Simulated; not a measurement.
# GdGa2: parallel and opposed starts, part 2 of 2

Does GdGa2 prefer parallel or opposed moments?

Plane-wave spin-polarised DFT; first run at PBEsol with U = 6 eV on Gd f; each input names its own settings.

So far, largest site moment (μB): step 2 (start 1: ferro +) 7.13; step 3 (start 2: antiferro q=(0,0,1/2) +−) 7.12.

In doubt: couplings from runs with rigid moments are approximate, which bears on exchange couplings and what follows from them.

**4. Order 3, typed as antiferro q=(0,1/2,1/2) +−**

Level of this step: PBEsol with U = 6 eV on Gd f; plane-wave spin-polarised DFT, collinear, default PAW files, self-consistent single point.

The density is converged from the given moments; the state reached depends on that start.

This order needs a doubled cell of 6 atoms.

This run holds the same structure in another cell (b 4.223 → 8.446 Å, c 8.274 → 5.912 Å, α 90.0 → 44.4°, β 90.0 → 110.9°).

Input file input.yaml:

```yaml
crystal:
  lattice:
    - [4.223, 0.0, 0.0]
    - [-4.223, 7.3144505604, 0.0]
    - [-2.1115, 3.6572252802, 4.137]
  atoms:
    - { symbol: Gd, position: [0.0, 0.0, 0.0], spin: 7.0 }
    - { symbol: Gd, position: [0.0, 0.5, 0.0], spin: -7.0 }
    - { symbol: Ga, position: [0.3333333333, 0.0833333333, 0.5] }
    - { symbol: Ga, position: [0.3333333333, 0.5833333333, 0.5] }
    - { symbol: Ga, position: [0.6666666667, 0.9166666666, 0.5] }
    - { symbol: Ga, position: [0.6666666667, 0.4166666666, 0.5] }
magnetization:
  spin_polarized: true
kpoints:
  mp_grid: { grid: [11, 11, 11] }
hamiltonian:
  xc: pbesol
  hubbard:
    sites: [{ species: Gd, l: f, u_eff: 6.0 }]
    projectors: ortho-atomic
scf:
  occupations: { method: fermi_dirac, width: 0.1 }
  lower_state_search: "off"
checkpoint:
  write: ground.run
  compress: false
  write_wavefunctions: false
  write_every: 100000
```

The run is started by

```sh
$ dft run input.yaml --threads 4 --pin off --max-ram 8192MiB --backend cpu --events-out ev --progress --plain --runs-dir out
```

Numbers of over 12 decimals in the logs are rounded to 6 here.

What it wrote:

```text
[...]
Crystal: 6 atoms, lattice volume = 127.787 Å³
Basis set: ecut = 420 eV, 2471 PW (Γ)
Bands: 62, of which v1, the nominal top of the filled ones, is band 44 counted from 1 (43 counted from 0)
Symmetry: 8 space group operations
[...]
k-points: 216 of 1331
[...]
Starting moments: Σ|m| = 14 μB on 2 of 6 sites
[...]
Per-site moments (μB) at R_I (Å): [(7.141041, 1.318921), (-7.141041, 1.318921), (-6.78193442778638e-18, 1.005737), (-2.3946462789895048e-17, 1.005737), (9.395876844064762e-17, 1.005737), (1.1364220718514948e-17, 1.005737)]
Free energy (F): -33432.655047 eV
[...]
Internal energy: -33432.570499 eV  (E = F + TS)
E sigma→0 (E₀):  -33432.612773 eV
Entropy (-TS):   -0.084548 eV (-14.091 meV/atom)
Fermi energy:    11.809492 eV
[...]
Occupation matrices written to <dir>
[key lines of the parts left out:]
SCF converged after 14 iterations
Magnetization: 0.0000 μB (44.0000 up, 44.0000 down)
```

Elapsed: 36 s, on 4 threads of Intel Xeon 6975P-C (Granite Rapids), shared host; peak memory 2.6 GiB; 2.3 min of CPU time.

Site moment by atom:

| atom | site moment (μB) |
| --- | --- |
| Gd1 | 7.14 |
| Gd2 | -7.14 |
| Ga3 | 0.00 |
| Ga4 | 0.00 |
| Ga5 | 0.00 |
| Ga6 | 0.00 |

The run ends antiferromagnetic, with moments up to 7.14 μB, 1.41 meV an atom below the first run in free energy.

**5. Order 4, typed as antiferro q=(0,1/2,0) +−**

The cell is doubled to 6 atoms to hold this order.

This run holds the same structure in another cell (c 5.912 → 4.137 Å, α 44.4 → 90.0°, β 110.9 → 90.0°).

input.yaml, the sections that differ from step 4:

```yaml
crystal:
  lattice:
    - [4.223, 0.0, 0.0]
    - [-4.223, 7.3144505604, 0.0]
    - [0.0, 0.0, 4.137]
  atoms:
    - { symbol: Gd, position: [0.0, 0.0, 0.0], spin: 7.0 }
    - { symbol: Gd, position: [0.0, 0.5, 0.0], spin: -7.0 }
    - { symbol: Ga, position: [0.3333333333, 0.3333333334, 0.5] }
    - { symbol: Ga, position: [0.3333333333, 0.8333333333, 0.5] }
    - { symbol: Ga, position: [0.6666666667, 0.1666666666, 0.5] }
    - { symbol: Ga, position: [0.6666666667, 0.6666666666, 0.5] }
kpoints:
  mp_grid: { grid: [12, 6, 10] }
# magnetization, hamiltonian, scf, checkpoint: as in step 4
```

What it wrote:

```text
[...]
Crystal: 6 atoms, lattice volume = 127.787 Å³
Basis set: ecut = 420 eV, 2459 PW (Γ)
Bands: 62, of which v1, the nominal top of the filled ones, is band 44 counted from 1 (43 counted from 0)
Symmetry: 8 space group operations
[...]
k-points: 150 of 720
[...]
Starting moments: Σ|m| = 14 μB on 2 of 6 sites
[...]
Per-site moments (μB) at R_I (Å): [(7.151086, 1.318921), (-7.151086, 1.318921), (0.00129985, 1.005737), (-0.00129985, 1.005737), (-0.00129985, 1.005737), (0.00129985, 1.005737)]
Free energy (F): -33432.658096 eV
[...]
Internal energy: -33432.569926 eV  (E = F + TS)
E sigma→0 (E₀):  -33432.614011 eV
Entropy (-TS):   -0.088170 eV (-14.695 meV/atom)
Fermi energy:    11.801346 eV
[...]
Occupation matrices written to <dir>
[key lines of the parts left out:]
SCF converged after 14 iterations
Magnetization: -0.0000 μB (44.0000 up, 44.0000 down)
```

Run time: 56 s. Hardware: 4 threads; peak memory 2.2 GiB; 3.2 min of CPU time.

The run ends antiferromagnetic, with moments up to 7.15 μB, 1.92 meV an atom below the first run in free energy.

**6. Energies of the orders**

Lowest of the starts tried; no proof of the ground state. Ranking, by row:

```
               typed order        final state  order kept  energy over the lowest (meV an atom)  energy (meV a magnetic atom)  largest moment (μB)  net moment (μB a cell)  atoms
  antiferro q=(0,1/2,0) +-  antiferromagnetic         yes                                     0                             0                7.151                       0      6
antiferro q=(0,1/2,1/2) +-  antiferromagnetic         yes                                 0.508                         1.524                7.141                       0      6
                   ferro +      ferromagnetic         yes                                 1.916                         5.747                7.135                   7.254      3
  antiferro q=(0,0,1/2) +-  antiferromagnetic         yes                                 3.017                         9.051                7.121                       0      6
```

**7. Do the couplings give these energies?**

Couplings from a run on the lowest state (rigid moments), the nearest shells, then any above a tenth of the largest J:

```csv
pair,distance (Å),mean J (meV),range within the shell (meV)
Gd–Gd,4.14,0.753,0
Gd–Gd,4.22,-0.452,0.17
Gd–Gd,5.91,-0.0222,0.063
Gd–Gd,7.31,-0.0439,0.012
Gd–Gd,8.27,0.0340,0
Gd–Gd,8.40,0.0656,0
Gd–Gd,8.45,-0.0209,0.013
Gd–Gd,9.29,-0.0217,0
```

With E = −Σ J e·e over ordered pairs, summed pair by pair out to 11.82 Å, the orders cost (meV a magnetic atom):

```csv
typed order,self-consistent,from the couplings
"antiferro q=(0,1/2,0) +-",0.0,0.0
"antiferro q=(0,1/2,1/2) +-",1.5,3.1
ferro +,5.7,4.9
"antiferro q=(0,0,1/2) +-",9.1,8.7
```

**8. Outcome**

```yaml
lowest_state_found: antiferromagnetic (typed antiferro q=(0,1/2,0) +−)
largest_site_moment_in_that_state: 7.15 μB
net_moment_a_cell_in_that_state: 0 μB
next_state: antiferromagnetic, 1.52 meV a magnetic atom higher
```

Of the runs that finished, the antiferromagnetic state from the start «antiferro q=(0,1/2,0) +−» lies lowest, with moments up to 7.15 μB, 1.5 meV a magnetic atom below the next, another antiferromagnetic state. The two lowest states lie so close that the mesh, the functional or spin–orbit coupling could swap them. The moments on Gd change by no more than 1 % between the orders, so they keep their size. A coupling run on the lowest state with moments reads a negative rotation (-0.74 meV a cell at q = (0.17, -0.17, 0.00) of its cell, a point of a coarse mesh), so another order, collinear or not, may lie lower; for orders in the ranking the self-consistent energies outweigh this reading. The couplings rank the orders as the self-consistent runs do; the largest miss is 1.56 meV, on an order at 1.52 meV. These are free energies at a smearing of 0.1 eV; extrapolated to zero width the step to the next state is 0.619 meV a magnetic atom.

**Limits.** The k meshes of the cells are not all equivalent, which blurs small differences. Only free energies at a smearing of 0.1 eV are compared; with states at the Fermi level the differences shift at zero width. Only 4 distinct end states were reached, which is no proof of the ground state: further patterns and wavevectors are not in the ranking. The cell is a database entry; whether it is the phase that this substance takes at low temperature was not checked, so the results belong to this structure alone. The program's own search for lower states was off in the run that this rests on. The 4f shell is half filled, so it carries no orbital moment to first order.

[Logs and program files are shortened in this print: banners, set-up blocks, solver, clock and traceback lines can be left out without a mark of their own.]

[Logs are printed without paths, hosts, clocks, repeated set-up lines and the standing remarks that a program may print on its own settings, such as how far it seeks lower states.]

[Hosts, paths, dates, database ids (printed as entryN), source tags and the programs' standing remarks are cut or masked in the printed files.]

[Where a cell is said to come from a database of computed structures, the database is the Materials Project.]
